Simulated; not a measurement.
# What goes wrong in a band-gap calculation: BaIBr (Pnma), part 2 of 2

A sound r2SCAN run on BaIBr (Pnma) is set beside faulty ones.

DFT, r2SCAN, plane waves, PAW.

So far. Step 2 (The sound run: r2SCAN bands): The gap is direct, at Γ.

In doubt: too few empty bands were carried (step 6), so the values of those runs are not to be relied on.

## (5) Faulty input 3

input.yaml reads:

```yaml
crystal:
  lattice:
    - [8.81446039, 0.0, 0.0]
    - [0.0, 5.12429103, 0.0]
    - [0.0, 0.0, 10.19167839]
  atoms:
    - { symbol: Ba, position: [0.72882454, 0.25, 0.37513703] }
    - { symbol: Ba, position: [0.27117546, 0.75, 0.62486297] }
    - { symbol: Ba, position: [0.77117546, 0.75, 0.87513703] }
    - { symbol: Ba, position: [0.22882454, 0.25, 0.12486297] }
    - { symbol: I, position: [0.47161056, 0.25, 0.83177655] }
    - { symbol: I, position: [0.52838944, 0.75, 0.16822345] }
    - { symbol: I, position: [0.02838944, 0.75, 0.33177655] }
    - { symbol: I, position: [0.97161056, 0.25, 0.66822345] }
    - { symbol: Br, position: [0.8564719, 0.25, 0.06668585] }
    - { symbol: Br, position: [0.1435281, 0.75, 0.93331415] }
    - { symbol: Br, position: [0.6435281, 0.75, 0.56668585] }
    - { symbol: Br, position: [0.3564719, 0.25, 0.43331415] }
kpoints:
  mp_grid: { grid: [1, 1, 1] }
hamiltonian:
  xc: r2scan
scf:
  occupations: { method: fermi_dirac, width: 0.02 }
  n_extra_bands: 8
output:
  eigenvalues: true
  forces: true
  stress: true
```

Started as:

```bash
dft run input.yaml --threads 3 --pin off --max-ram 92160MiB --backend cuda --events-out ev --progress --plain --runs-dir out --devices 1 --max-vram 13GiB
```

Numbers of over 12 decimals in the logs are rounded to 6 here.

Log:

```text
[...]
GPUs: using 1 of 1 available (devices: 1).
[...]
GPU FFT provider: cuFFT
GPU libraries: cuBLAS 13.8.2, cuFFT 12.4.0, cuSOLVER 12.3.4
Crystal: 12 atoms, lattice volume = 460.336 Å³
Basis set: ecut = 500 eV, 11719 PW (Γ), exchange–correlation on 288×160×300 points (64 copies of the dense FFT grid, shifted against one another)
Bands: 76, of which v1, the nominal top of the filled ones, is band 68 counted from 1 (67 counted from 0)
Symmetry: 8 space group operations
[...]
k-points: 1
[...]
GPU buffer pool allocated for 216000 grid points (all kernels)
[...]
SCF iter   1: F=—  HF=-65167.956429 eV  |F-HF|=—  |Δ(HF+E_count)|=         —  Δρ=4.83e-3  dr2=2.35e-1  dr2_τ=2.16e-2  ethr=1.77e-3  ⟨swp⟩=13.0  Hψ=435  notcnv=0
[...]
SCF iter   7: F=-65168.075310 eV  HF=-65168.075310 eV  |F-HF|=1.42e-8  |Δ(HF+E_count)|=   1.09e-6  Δρ=2.79e-6  dr2=4.30e-8  dr2_τ=4.85e-9  ethr=7.35e-11  ⟨swp⟩=15.0  Hψ=463  notcnv=0
SCF 1 converged in 7 iterations: F = -65168.075310 eV  dr2 = 4.30e-8
[...]
SCF converged after 7 iterations
Free energy (F): -65168.075310 eV
[...]
Internal energy: -65168.075310 eV  (E = F + TS)
E sigma→0 (E₀):  -65168.075310 eV
Fermi energy:    6.796179 eV
[...]
--- Forces (eV/Å), atoms counted from 1 ---
  atom   1  Ba    -0.04092730     0.00000000     0.31717710
  atom   2  Ba     0.04092730    -0.00000000    -0.31717710
  atom   3  Ba     0.04092730     0.00000000     0.31717710
  atom   4  Ba    -0.04092730    -0.00000000    -0.31717710
  atom   5  I      0.06467561    -0.00000000    -0.02044483
  atom   6  I     -0.06467561     0.00000000     0.02044483
  atom   7  I     -0.06467561    -0.00000000    -0.02044483
  atom   8  I      0.06467561     0.00000000     0.02044483
  atom   9  Br    -0.13475299    -0.00000000    -0.22196794
  atom  10  Br     0.13475299     0.00000000     0.22196794
  atom  11  Br     0.13475299    -0.00000000    -0.22196794
  atom  12  Br    -0.13475299     0.00000000     0.22196794
  max |Σ_I F_I| component: 1.39e-16 eV/Å
--- Stress (GPa, compression-positive) ---
       -1.646251       0.000000       0.000000
        0.000000       4.906005       0.000000
        0.000000       0.000000      -2.118166
  P = ⅓ Tr σ = 0.3805 GPa (3.805 kbar)
--- Band table (eV) ---
  k-point 0: bands = [... 64 lower, 4.5148, 4.6104, 4.6904, 4.8252, 8.7672, 9.3909, 9.5430, 9.6575, ... 4 higher]
```

Elapsed: 5.9 s, on 1 × NVIDIA H100 80GB HBM3 (shared by 6 runs) with 3 threads of AMD EPYC 7R13 (Zen 3), shared host; peak memory 1 GiB; 4.5 s of CPU time.

It printed:

| Property | Result |
| --- | --- |
| Fermi energy | 6.796 eV |
| pressure | 0.3805 GPa |
| gap | 3.942 eV |
| least direct gap | 3.942 eV |

Question: What is wrong here?

The run ended normally, though the input holds a fault or crude settings.

The fault: gap read at the zone centre alone. One k point gives a poor density, and only the levels at Γ. The gap by band count reads 3.94 eV against 3.99 eV.

## (6) Faulty input 4

input.yaml, as its differences from that of step 5:

```diff
@@ -19,3 +19,14 @@
 kpoints:
-  mp_grid: { grid: [1, 1, 1] }
+  mp_grid: { grid: [4, 4, 2] }
+  band_path:
+    path:
+      - [0.0, 0.0, 0.0]
+      - [0.5, 0.0, 0.0]
+      - [0.5, 0.5, 0.0]
+      - [0.0, 0.5, 0.0]
+      - [0.0, 0.0, 0.5]
+      - [0.5, 0.0, 0.5]
+      - [0.5, 0.5, 0.5]
+      - [0.0, 0.5, 0.5]
+    npoints: 1
 hamiltonian:
@@ -23,4 +34,4 @@
 scf:
-  occupations: { method: fermi_dirac, width: 0.02 }
-  n_extra_bands: 8
+  occupations: { method: fermi_dirac, width: 2.5 }
+  n_extra_bands: 32
 output:
```

Log:

```text
[...]
GPUs: using 1 of 1 available (devices: 1).
[...]
GPU FFT provider: cuFFT
GPU libraries: cuBLAS 13.8.2, cuFFT 12.4.0, cuSOLVER 12.3.4
Crystal: 12 atoms, lattice volume = 460.336 Å³
Basis set: ecut = 500 eV, 11719 PW (Γ), exchange–correlation on 288×160×300 points (64 copies of the dense FFT grid, shifted against one another)
Bands: 100, of which v1, the nominal top of the filled ones, is band 68 counted from 1 (67 counted from 0)
Symmetry: 8 space group operations
[...]
k-points: 18 of 32
[...]
GPU buffer pool allocated for 216000 grid points (all kernels)
[...]
SCF iter   1: F=—  HF=-65222.010264 eV  |F-HF|=—  |Δ(HF+E_count)|=         —  Δρ=3.31e-2  dr2=1.72e1  dr2_τ=1.79e-1  ethr=1.77e-3  ⟨swp⟩=12.2  Hψ=11704  notcnv=0
[...]
SCF iter  10: F=-65217.488939 eV  HF=-65217.488939 eV  |F-HF|=1.30e-9  |Δ(HF+E_count)|=   5.55e-8  Δρ=1.31e-6  dr2=1.88e-8  dr2_τ=3.63e-10  ethr=7.35e-11  ⟨swp⟩=6.7  Hψ=7418  notcnv=0
[...]
SCF 1 converged in 10 iterations: F = -65217.488939 eV  dr2 = 1.88e-8
[...]
NSCF: frozen V_eff on 8 k-points
SCF converged after 10 iterations
Free energy (F): -65217.488939 eV
[...]
Internal energy: -65103.309312 eV  (E = F + TS)
E sigma→0 (E₀):  -65160.399125 eV
Entropy (-TS):   -114.179627 eV (-9514.969 meV/atom)
Fermi energy:    6.663174 eV
[...]
--- Forces (eV/Å), atoms counted from 1 ---
  atom   1  Ba     0.14869843    -0.00000000    -0.12889687
  atom   2  Ba    -0.14869843     0.00000000     0.12889687
  atom   3  Ba    -0.14869843    -0.00000000    -0.12889687
  atom   4  Ba     0.14869843     0.00000000     0.12889687
  atom   5  I      0.02162946    -0.00000000    -0.04063714
  atom   6  I     -0.02162946     0.00000000     0.04063714
  atom   7  I     -0.02162946    -0.00000000    -0.04063714
  atom   8  I      0.02162946     0.00000000     0.04063714
  atom   9  Br    -0.06030412     0.00000000     0.05289615
  atom  10  Br     0.06030412    -0.00000000    -0.05289615
  atom  11  Br     0.06030412     0.00000000     0.05289615
  atom  12  Br    -0.06030412    -0.00000000    -0.05289615
  max |Σ_I F_I| component: 2.78e-17 eV/Å
--- Stress (GPa, compression-positive) ---
        7.581433       0.000000      -0.000000
        0.000000       7.627032       0.000000
       -0.000000       0.000000       7.782265
  P = ⅓ Tr σ = 7.6636 GPa (76.636 kbar)
--- Band table (eV; the first three rows and the last of 18) ---
  k-point 0: bands = [... 64 lower, 3.4271, 3.5633, 3.5856, 3.6986, 8.9560, 9.5438, 9.6126, 9.7876, ... 28 higher]
  k-point 1: bands = [... 64 lower, 3.3795, 3.3795, 3.4826, 3.4826, 9.4551, 9.4551, 9.7501, 9.7501, ... 28 higher]
  k-point 2: bands = [... 64 lower, 3.2204, 3.3487, 3.4001, 3.5252, 9.5395, 10.0857, 10.2151, 10.3507, ... 28 higher]
  k-point 17: bands = [... 64 lower, 3.3758, 3.3758, 3.3758, 3.3758, 10.5409, 10.5409, 10.5409, 10.5409, ... 28 higher]
```

Elapsed: 12 s, on 1 × NVIDIA H100 80GB HBM3 (shared by 6 runs) with 3 threads; peak memory 1.7 GiB.

It printed:

```
Fermi energy     : 6.663 eV
pressure         : 7.664 GPa
gap              : 5.257 eV
least direct gap : 5.257 eV
```

**Question.** What is the fault?

The run ended normally, though the input holds a fault or crude settings.

The fault: smearing of electronvolts. Such a width moves electrons across the gap and changes the density. The gap by band count reads 5.26 eV against 3.99 eV.

## (7) Summary of results

| Item | Value |
| --- | --- |
| sound run | gap 3.99 eV |
| lattice typed in bohr | converged, gap 0.52 eV |
| gap read off a coarse mesh, no band path | converged, gap 3.99 eV |
| gap read at the zone centre alone | converged, gap 3.94 eV |
| smearing of electronvolts | converged, gap 5.26 eV |

4 of the 4 faulty inputs ran to the end and printed a gap: a normal exit is no proof of a sound input, and warnings, forces and pressure in the log are worth a look. One did no harm to the gap here: gap read off a coarse mesh, no band path.

[Paths, hosts, dates, memory and timing lines, banners, echoed tables and standing remarks are left out of the program output.]

[Logs are printed without paths, hosts, clocks, repeated set-up lines and the standing remarks that a program may print on its own settings, such as how far it seeks lower states.]

[Runs of the session that timed out or met a known fault of the program may be left out.]

[Cells called generated may have been cut or substituted from an entry of the Crystallography Open Database or the Materials Project.]

[Hosts, paths, dates, database ids (printed as entryN), source tags and the programs' standing remarks are cut or masked in the printed files.]
